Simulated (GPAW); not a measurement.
An input for GPAW 26.7.0 (PbI2 (P-3m1)):

```python
import json
import numpy as np
from gpaw.mpi import world
from gpaw.response.g0w0 import G0W0

gw = G0W0('full.gpw',
    filename='gw',
    kpts=[0, 2],
    bands=(12, 16),
    ecut=100,
    nbands=284,
    integrate_gamma='WS',
    frequencies={'type': 'nonlinear', 'domega0': 0.1, 'omega2': 15.0},
    eta=0.1,
    nblocksmax=True)
gw.calculate()
res = {mode: {k: v for k, v in r.items() if k != 'sigma_eskwn'}
       for mode, r in gw.all_results.items()}

if world.rank == 0:
    with open('result.json', 'w') as f:
        json.dump(res, f, default=lambda x: x.tolist())
```

```sh
mpirun -n 4 gpaw python run.py
```

The stored states that it reads are on a 3×3×4 mesh. Symmetry: P-3m1, No. 164, trigonal system. Conventional cell: a = 4.555 Å, b = 4.555 Å, c = 6.977 Å, α = 90.00°, β = 90.00°, γ = 120.00°. Nearest to Pb lie 6 I at 3.21 Å. I has 3 Pb at 3.21 Å nearest. Farther neighbours and most contacts between anions are not listed.

Estimate wall time and host memory on 4 MPI ranks of Intel Xeon Platinum 8375C at 2.90GHz (Ice Lake), shared host.

It took 4 min; on shared hardware allow 2 min to 8.1 min. Peak host memory was 2.9 GiB.

The screening grows as filled bands × empty bands × pairs of k points, times the square of the screening basis for the matrix.

[Paths, hosts, dates, memory and timing lines, banners, echoed tables and standing remarks are left out of the program output.]

[Logs are printed without paths, hosts, clocks, repeated set-up lines and the standing remarks that a program may print on its own settings, such as how far it seeks lower states.]

[Runs of the session that timed out or met a known fault of the program may be left out.]

[Hosts, paths, dates, database ids (printed as entryN), source tags and the programs' standing remarks are cut or masked in the printed files.]
